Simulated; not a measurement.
# H_N (+2) in a 54-atom cell of GaN (F-43m)

Aim: the structure, spin and electronic states of H_N in GaN (F-43m) with charge +2. The model is a cell of 54 host atoms with 1 N taken out and 1 H put in.

Method: plane-wave PAW DFT, r2SCAN; relaxation and single points of a defect supercell at fixed charge in a uniform background.

## (1) Set-up

The cell holds 54 atoms: 27 Ga, 26 N and 1 H. Its edges and angles: a = 9.542 Å, b = 9.542 Å, c = 9.542 Å, α = 60.0°, β = 60.0°, γ = 60.0°. It derives from GaN (space group F-43m). Nearest the centre at fractional (0.417, 0.417, 0.417): H28 at 0.00 Å, Ga29 at 1.95 Å, Ga45 at 1.95 Å, Ga33 at 1.95 Å, Ga27 at 1.95 Å, N46 at 3.18 Å, N34 at 3.18 Å, N16 at 3.18 Å. The cell carries charge +2.

Structure file:

```xyz
54
Lattice="0.0000 6.7473 6.7473 6.7473 0.0000 6.7473 6.7473 6.7473 0.0000" Properties=species:S:1:pos:R:3 pbc="T T T"
Ga    0.0000    0.0000    0.0000
N     1.1245    1.1245    1.1245
Ga    2.2491    2.2491    0.0000
N     3.3736    3.3736    1.1245
Ga    4.4982    4.4982    0.0000
N     5.6227    5.6227    1.1245
Ga    2.2491    0.0000    2.2491
N     3.3736    1.1245    3.3736
Ga    4.4982    2.2491    2.2491
N     5.6227    3.3736    3.3736
Ga    6.7473    4.4982    2.2491
N     7.8718    5.6227    3.3736
Ga    4.4982    0.0000    4.4982
N     5.6227    1.1245    5.6227
Ga    6.7473    2.2491    4.4982
N     7.8718    3.3736    5.6227
Ga    8.9964    4.4982    4.4982
N    10.1209    5.6227    5.6227
Ga    0.0000    2.2491    2.2491
N     1.1245    3.3736    3.3736
Ga    2.2491    4.4982    2.2491
N     3.3736    5.6227    3.3736
Ga    4.4982    6.7473    2.2491
N     5.6227    7.8718    3.3736
Ga    2.2491    2.2491    4.4982
N     3.3736    3.3736    5.6227
Ga    4.4982    4.4982    4.4982
H     5.6227    5.6227    5.6227
Ga    6.7473    6.7473    4.4982
N     7.8718    7.8718    5.6227
Ga    4.4982    2.2491    6.7473
N     5.6227    3.3736    7.8718
Ga    6.7473    4.4982    6.7473
N     7.8718    5.6227    7.8718
Ga    8.9964    6.7473    6.7473
N    10.1209    7.8718    7.8718
Ga    0.0000    4.4982    4.4982
N     1.1245    5.6227    5.6227
Ga    2.2491    6.7473    4.4982
N     3.3736    7.8718    5.6227
Ga    4.4982    8.9964    4.4982
N     5.6227   10.1209    5.6227
Ga    2.2491    4.4982    6.7473
N     3.3736    5.6227    7.8718
Ga    4.4982    6.7473    6.7473
N     5.6227    7.8718    7.8718
Ga    6.7473    8.9964    6.7473
N     7.8718   10.1209    7.8718
Ga    4.4982    4.4982    8.9964
N     5.6227    5.6227   10.1209
Ga    6.7473    6.7473    8.9964
N     7.8718    7.8718   10.1209
Ga    8.9964    8.9964    8.9964
N    10.1209   10.1209   10.1209
```

The host's dielectric constants go in as inputs: 6.00 for the electrons alone, 10.56 with the ions, computed on the host (DFPT, PBEsol, on the r2SCAN cell), and a cell off the functional's own equilibrium shifts the ionic part.

The cell's shortest repeat is 9.5 Å.

## (2) Relaxing the atoms, r2SCAN

Each atom starts 0.05 Å or so off its site in a random direction: a symmetric start keeps its symmetry, and would miss off-centre moves and Jahn–Teller distortions. Forces are taken on a 2×2×2 shifted mesh. The cell holds 2 electrons fewer than the neutral one, with a uniform background that keeps it neutral on the whole.

The input, qp2.relax/input.yaml:

```yaml
crystal:
  lattice:
    - [0.0, 2.24909694, 2.24909694]
    - [2.24909694, 0.0, 2.24909694]
    - [2.24909694, 2.24909694, 0.0]
  atoms:
    - { symbol: Ga, position: [0.0, 0.0, 0.0] }
    - { symbol: "N", position: [0.25, 0.25, 0.25] }
  supercell: [3, 3, 3]
  defects: [{ substitution: { at: 27, symbol: H } }]
total_charge: 2
basis:
  ecutwfc: 500
  xc_grid: 2
hamiltonian:
  xc: r2scan
  pseudopotentials: { kind: paw, paw: { folder: soft_1 } }
kpoints:
  mp_grid: { grid: [2, 2, 2], shift: [0.5, 0.5, 0.5] }
scf:
  occupations: { method: fixed }
  max_iter: 80
output:
  forces: true
  charged_corrections: { epsilon: 6.0, static_epsilon: 10.56 }
relax:
  f_tol: 0.02
  max_steps: 80
  random_displacement: { amplitude: 0.05, seed: 7826 }
checkpoint:
  write: "../qp2.relax.run"
  compress: false
  write_wavefunctions: true
  write_every: 100000
```

Run with:

```sh
> dft run input.yaml --threads 4 --pin off --max-ram 15073MiB --backend cpu --events-out ev --progress --plain --runs-dir out
```

Numbers of over 12 decimals in the logs are rounded to 6 here.

What it wrote:

```text
[... repeated set-up lines and file paths are left out, and long positions are rounded to six places ...]
Engine: dft, aarch64-unknown-linux-gnu
Pseudopotentials: kind: paw
Pseudopotential: Ga, paw, valence charge 13, recommended cutoff 500 eV (meta_gga), soft_1/Ga.paw
Pseudopotential: N, paw, valence charge 5, recommended cutoff 500 eV (meta_gga), soft_1/N.paw
Pseudopotential: H, paw, valence charge 1, recommended cutoff 500 eV (meta_gga), soft_1/H.paw
Functional definition: r2SCAN
  parameter k0 = 0.174
  parameter k1 = 0.065
  parameter a1 = 4.9479
  exchange = r2scan_x(k0 = k0, k1 = k1, a1 = a1)
  correlation = r2scan_c
Crystal: 54 atoms, lattice volume = 614.353 Å³
Basis set: ecut = 500 eV, 15593 PW (Γ), exchange–correlation on 144×144×144 points (8 copies of the dense FFT grid, shifted against one another)
Bands: 294, of which v1, the nominal top of the filled ones, is band 240 counted from 1 (239 counted from 0)
Symmetry: 1 space group operations
k-points: 4 of 8 (time reversal used)
Non-local potential: Ga, projectors of the file, l = 0: 2, l = 1: 2, l = 2: 3, l = 3: 1
Non-local potential: N, projectors of the file, l = 0: 2, l = 1: 2, l = 2: 1
Non-local potential: H, projectors of the file, l = 0: 2, l = 1: 1
PAW form: soft (Blöchl's): semilocal exchange-correlation on the pseudo side does not see the compensation charge
PAW frozen core: Ga, regenerated for the run's functional (the file was generated under x = pbe(κ = 0.804, μ = 0.219515), c = pbe(β = 0.066725))
PAW frozen core: N, regenerated for the run's functional (the file was generated under x = pbe(κ = 0.804, μ = 0.219515), c = pbe(β = 0.066725))
PAW one-centre angular grid: Ga, 590 points (default); XC on 160 Gauss nodes
PAW one-centre angular grid: N, 302 points (default); XC on 160 Gauss nodes
PAW one-centre angular grid: H, 302 points (default); XC on 160 Gauss nodes
Initial density: superposition of atomic densities (chi_scale 0.1, normalization cell, long waves kept (reshape's long-wave potential 0.26 eV rms))
Initial wavefunctions: pseudopotential atomic-orbital guess
Functional: x = r2scan, c = r2scan; τ floored in thin density (d = 2e-4 eV/Å³)
SCF iter   1: F=—  HF=-112426.261270 eV  |F-HF|=—  |Δ(HF+E_count)|=         —  Δρ=1.27e-1  dr2=7.38e1  dr2_τ=7.25e0  ethr=3.10e-3  ⟨swp⟩=4.0  Hψ=3075  notcnv=0  defer=196
preconditioner: auto → Resta (q_TF=auto, 2.618 Å⁻¹)  ε∞=4.3  [insulator: Δε(μ)=2.924 eV  Ē_g=18.054 eV  n_scr=168 (ndim 8)  ℏωp=32.8 eV  f_vac=0.000  ε∞_Penn≈4.3]
SCF iter   2: F=—  HF=-112408.869154 eV  |F-HF|=—  |Δ(HF+E_count)|=    1.74e1  Δρ=5.48e-2  dr2=1.01e1  dr2_τ=1.03e0  ethr=3.10e-3  ⟨swp⟩=2.5  Hψ=2263  notcnv=0  defer=207
SCF iter   3: F=—  HF=-112409.148337 eV  |F-HF|=—  |Δ(HF+E_count)|=   2.79e-1  Δρ=1.86e-2  dr2=1.70e0  dr2_τ=1.14e-1  ethr=2.10e-3  ⟨swp⟩=2.0  Hψ=1292  notcnv=0  defer=204
SCF iter   4: F=—  HF=-112408.995545 eV  |F-HF|=—  |Δ(HF+E_count)|=   1.53e-1  Δρ=4.63e-3  dr2=7.83e-2  dr2_τ=3.56e-3  ethr=3.54e-4  ⟨swp⟩=3.0  Hψ=1949  notcnv=0  defer=207
SCF iter   5: F=—  HF=-112409.054018 eV  |F-HF|=—  |Δ(HF+E_count)|=   5.85e-2  Δρ=2.28e-3  dr2=3.25e-2  dr2_τ=3.97e-3  ethr=1.63e-5  ⟨swp⟩=3.0  Hψ=1955  notcnv=0  defer=208
SCF iter   6: F=—  HF=-112409.040561 eV  |F-HF|=—  |Δ(HF+E_count)|=   1.35e-2  Δρ=3.96e-4  dr2=9.41e-4  dr2_τ=3.18e-5  ethr=6.78e-6  ⟨swp⟩=2.0  Hψ=1948  notcnv=0  defer=208
SCF iter   7: F=—  HF=-112409.041138 eV  |F-HF|=—  |Δ(HF+E_count)|=   5.77e-4  Δρ=1.66e-4  dr2=1.29e-4  dr2_τ=1.53e-5  ethr=1.96e-7  ⟨swp⟩=2.0  Hψ=2144  notcnv=0  defer=208
SCF iter   8: F=—  HF=-112409.041162 eV  |F-HF|=—  |Δ(HF+E_count)|=   2.34e-5  Δρ=6.17e-5  dr2=2.15e-5  dr2_τ=1.41e-6  ethr=2.68e-8  ⟨swp⟩=2.0  Hψ=1940  notcnv=0  defer=208
SCF iter   9: F=-112409.041164 eV  HF=-112409.041164 eV  |F-HF|=1.80e-7  |Δ(HF+E_count)|=   2.27e-6  Δρ=1.70e-5  dr2=1.64e-6  dr2_τ=8.31e-8  ethr=2.08e-9  ⟨swp⟩=3.2  Hψ=3113  notcnv=0
SCF 1 converged in 9 iterations: F = -112409.041164 eV  dr2 = 1.64e-6
  greatest PAW one-centre occupation: 0.994 electrons in one spin orbital (limit 2), on the Ga atom at site 44 (counted from 0), in its partial waves of l = 2
relax step   1: F+E_penalty+E_count = -112409.04116385 eV  Δ(F+E_penalty+E_count) = +0.000e0 eV  max|allowed force component| = 2.216e0 eV/Å  Δτ_max = 0.0000 Å  (9 SCF iters, dr2 threshold 1.00e-5 eV, accepted)
[... the SCF cycles and remarks between the steps are left out from here to the last step ...]
relax step   2: F+E_penalty+E_count = -112411.16260653 eV  Δ(F+E_penalty+E_count) = -2.121e0 eV  max|allowed force component| = 1.097e0 eV/Å  Δτ_max = 0.1960 Å  (7 SCF iters, dr2 threshold 1.00e-4 eV, accepted)
relax step   3: F+E_penalty+E_count = -112411.71094616 eV  Δ(F+E_penalty+E_count) = -5.483e-1 eV  max|allowed force component| = 3.111e-1 eV/Å  Δτ_max = 0.0489 Å  (6 SCF iters, dr2 threshold 7.52e-5 eV, accepted)
relax step   4: F+E_penalty+E_count = -112411.74402711 eV  Δ(F+E_penalty+E_count) = -3.308e-2 eV  max|allowed force component| = 9.439e-2 eV/Å  Δτ_max = 0.0686 Å  (6 SCF iters, dr2 threshold 7.78e-6 eV, accepted)
relax step   5: F+E_penalty+E_count = -112411.74925347 eV  Δ(F+E_penalty+E_count) = -5.226e-3 eV  max|allowed force component| = 1.280e-2 eV/Å  Δτ_max = 0.0520 Å  (6 SCF iters, dr2 threshold 7.17e-7 eV, accepted)
iter 1 solved again at ethr=1.23e-10 eV; its pass at ethr=3.10e-3 eV (dr2=5.90e-7 eV) is discarded
SCF iter   1: F=—  HF=-112411.749253 eV  |F-HF|=—  |Δ(HF+E_count)|=         —  Δρ=1.03e-5  dr2=5.90e-7  dr2_τ=3.38e-8  ethr=1.23e-10  ⟨swp⟩=1.0  Hψ=2960  notcnv=0  defer=194
SCF iter   2: F=—  HF=-112411.749254 eV  |F-HF|=—  |Δ(HF+E_count)|=   1.50e-7  Δρ=5.04e-6  dr2=1.52e-7  dr2_τ=8.79e-9  ethr=1.23e-10  ⟨swp⟩=2.0  Hψ=1941  notcnv=0  defer=194
SCF iter   3: F=-112411.749254 eV  HF=-112411.749254 eV  |F-HF|=2.69e-8  |Δ(HF+E_count)|=   1.33e-7  Δρ=2.78e-6  dr2=4.92e-8  dr2_τ=1.44e-9  ethr=2.08e-11  ⟨swp⟩=4.0  Hψ=3168  notcnv=0
SCF 6 converged in 3 iterations: F = -112411.749254 eV  dr2 = 4.92e-8
relax step   6: F+E_penalty+E_count = -112411.74925373 eV  Δ(F+E_penalty+E_count) = -2.632e-7 eV  max|allowed force component| = 1.275e-2 eV/Å  Δτ_max = 0.0000 Å  (3 SCF iters, accepted)
NSCF: frozen V_eff on 4 k-points
the band table was solved once a step of the walk had ended and its energy, with any forces and stress, was formed, with the checks that follow a solve (4561 applications of the Hamiltonian). They found nothing against the state; [...]
iter 1 solved again at ethr=1.02e-11 eV; its pass at ethr=3.10e-3 eV (dr2=4.92e-8 eV) is discarded
SCF iter   1: F=—  HF=-112411.749254 eV  |F-HF|=—  |Δ(HF+E_count)|=         —  Δρ=2.78e-6  dr2=4.92e-8  dr2_τ=1.44e-9  ethr=1.02e-11  ⟨swp⟩=1.0  Hψ=3276  notcnv=0
SCF iter   2: F=-112411.749254 eV  HF=-112411.749254 eV  |F-HF|=1.39e-8  |Δ(HF+E_count)|=   1.99e-8  Δρ=1.84e-6  dr2=2.31e-8  dr2_τ=3.22e-10  ethr=1.02e-11  ⟨swp⟩=3.0  Hψ=3062  notcnv=0
SCF 7 converged in 2 iterations: F = -112411.749254 eV  dr2 = 2.31e-8
NSCF: frozen V_eff on 4 k-points
the band table was solved once a step of the walk had ended and its energy, with any forces and stress, was formed, with the checks that follow a solve (3523 applications of the Hamiltonian). They found nothing against the state; [...]
SCF converged after 2 iterations
Free energy (F): -112411.749254 eV
Harris-Foulkes:  -112411.749254 eV  (|F-HF|=1.39e-8)
Internal energy: -112411.749254 eV  (E = F + TS)
E sigma→0 (E₀):  -112411.749254 eV
Fermi energy:    9.211379 eV
--- Per-component energies (eV) ---
  E_band       = -482.891898
  E_kinetic    = 6348.669748
  E_local      = -38669.643853  (includes V_loc(G=0)·N_el)
  E_nonlocal   = -1472.239050
  E_hartree    = 24482.338974
  E_xc         = -3057.819902
  E_vxc        = -3680.771959  (∫ρ·V_xc dr)
  E_paw        = -57680.948825  (= ΣΔE_a)
  E_vpaw       = -12173.844285  (= ΣTr[D̂ρ^β])
  E_aug_tail   = 0.000416  (compensation charges beyond the density's cutoff)
  E_vtau       = 200.259821  (kinetic-family band-sum trace: ∫τ·v_τ [+ j·A + Jᵃ·Aᵃ] dr)
  E_ewald      = -42343.705314
  E_core_change = -18.401449  (= ΣΔE_core)
  E_smearing   = -0.000000  (= −TS)
  E_closure    = -0.000000  (closes the sum)
  E_deformation_potential = 35.917773  (in the stress; not in F)
  Σ components = -112411.749254   (vs F -112411.749254, Δ=0.00e0)
--- Forces (eV/Å), atoms counted from 1 ---
  atom   1  Ga    -0.00428476    -0.00483675    -0.00042035
  atom   2  N     -0.00100684     0.00373751    -0.00012072
  [... 9 atoms left out ...]
  atom  12  N      0.00274518    -0.00036842    -0.00431978
  [... 3 atoms left out ...]
  atom  16  N      0.00501366    -0.00377691    -0.00175755
  [... 10 atoms left out ...]
  atom  27  Ga    -0.00730789    -0.00230058    -0.00629189
  atom  28  H     -0.00816499    -0.00101257    -0.00633496
  atom  29  Ga     0.00916968     0.00766236    -0.01157974
  atom  30  N      0.00145076     0.00343785     0.00190059
  [... 2 atoms left out ...]
  atom  33  Ga     0.01213711    -0.00866683     0.01273116
  atom  34  N      0.00419491     0.00003465     0.00292994
  [... 10 atoms left out ...]
  atom  45  Ga    -0.00848077     0.01009264     0.00905207
  atom  46  N     -0.00003516     0.00339894     0.00129310
  [... 8 atoms left out ...]
  max |Σ_I F_I| component: 9.19e-4 eV/Å
--- Charged-cell corrections in eV (Makov–Payne, q = +2.000 e, ε = 10.560) ---
  F (periodic)     = -112411.749254  (uncorrected; the corrections below are reported, never added to it)
  E_corr1          = +0.926584  (monopole, q²α_M/2εL)
  F Makov-Payne    = -112410.822670  (F + E_corr1; no measured alignment; for a localised charge, not one spread in a band: unchecked)
  no potential alignment in this run, which stands beside a crystal: run the host's input off dft write-host-input, and read the two finished runs by dft place-levels (neither reads a slab, a wire or a sheet, whose cell leaves a vacuum)
--- Band table (eV) ---
  k-point 0: bands = ["-7.3917", "-6.9687", "-6.8355", "-6.8318", [... 286 left out ...] "18.5429", "18.6694", "18.8908", "19.4064"]
  k-point 1: bands = ["-7.2201", "-7.0766", "-6.9510", "-6.8939", [... 286 left out ...] "18.4454", "18.4501", "18.9759", "19.1128"]
  [... further k-points left out ...]
--- Relaxed structure (6 steps of the walk, 6 accepted, 0 SCFs on fresh bases) ---
  F+E_penalty+E_count = -112411.74925373 eV   max|allowed force component| = 1.275e-2 eV/Å
  atoms:
    - { symbol: Ga, position: [-0.000418, -0.000288, -0.000404] }
    - { symbol: N, position: [0.083187, 0.083349, 0.083183] }
    [... 9 atoms left out ...]
    - { symbol: N, position: [0.083098, 0.417705, 0.748211] }
    [... 3 atoms left out ...]
    - { symbol: N, position: [0.083226, 0.748336, 0.417477] }
    [... 10 atoms left out ...]
    - { symbol: Ga, position: [0.324639, 0.324951, 0.324623] }
    - { symbol: H, position: [0.415943, 0.418826, 0.416579] }
    - { symbol: Ga, position: [0.324872, 0.325176, 0.691718] }
    - { symbol: N, position: [0.417539, 0.417722, 0.748278] }
    [... 2 atoms left out ...]
    - { symbol: Ga, position: [0.325248, 0.690883, 0.325205] }
    - { symbol: N, position: [0.417562, 0.748360, 0.417477] }
    [... 10 atoms left out ...]
    - { symbol: Ga, position: [0.692129, 0.325013, 0.324708] }
    - { symbol: N, position: [0.748337, 0.417708, 0.417503] }
    [... 8 atoms left out ...]
```

It took 5.4 min on 4 threads of Arm Neoverse V1, shared host; peak memory 5.2 GiB; 21 min of CPU time.

Step by step:

```tsv
step	energy less that of the first step (eV)	largest force component (eV/Å)
1	0.0000	2.2160
2	-2.1214	1.0969
3	-2.6698	0.3111
4	-2.7029	0.0944
5	-2.7081	0.0128
6	-2.7081	0.0128
```

The atoms that moved most (Å, from the sites as typed, ahead of the random displacement):

```tsv
atom	dx	dy	dz	length
Ga27	-0.115	-0.116	-0.116	0.201
Ga45	-0.114	0.115	0.115	0.199
Ga29	0.114	0.113	-0.113	0.196
Ga33	0.108	-0.108	0.108	0.188
Ga43	-0.021	0.002	-0.002	0.021
Ga11	-0.002	0.002	-0.021	0.021
Ga47	-0.002	0.021	-0.002	0.021
Ga31	0.002	-0.021	-0.002	0.021
```

The largest force component ends at 0.0128 eV/Å, within the tolerance of 0.02 eV/Å. The energy fell by 2.71 eV, counted from the randomly displaced start.

Neighbours of H28 at the end:

```tsv
atom	distance (Å)
Ga33	2.120
Ga29	2.144
Ga45	2.152
Ga27	2.159
N34	3.157
N16	3.160
N32	3.163
N30	3.167
N12	3.170
N46	3.171
N44	3.177
N10	3.178
N26	3.181
N24	3.183
N40	3.187
N22	3.190
```

(Continued in part 2 of 2.)

[Logs are printed without paths, hosts, clocks, repeated set-up lines and the standing remarks that a program may print on its own settings, such as how far it seeks lower states.]

[Hosts, paths, dates, database ids (printed as entryN), source tags and the programs' standing remarks are cut or masked in the printed files.]

[A defect's name tells the site on which it was built; relaxed atoms can leave that site.]

[For some hosts the program warned that the k-mesh of the response run may be too coarse for force constants and the static dielectric constant; such warnings are not shown here.]
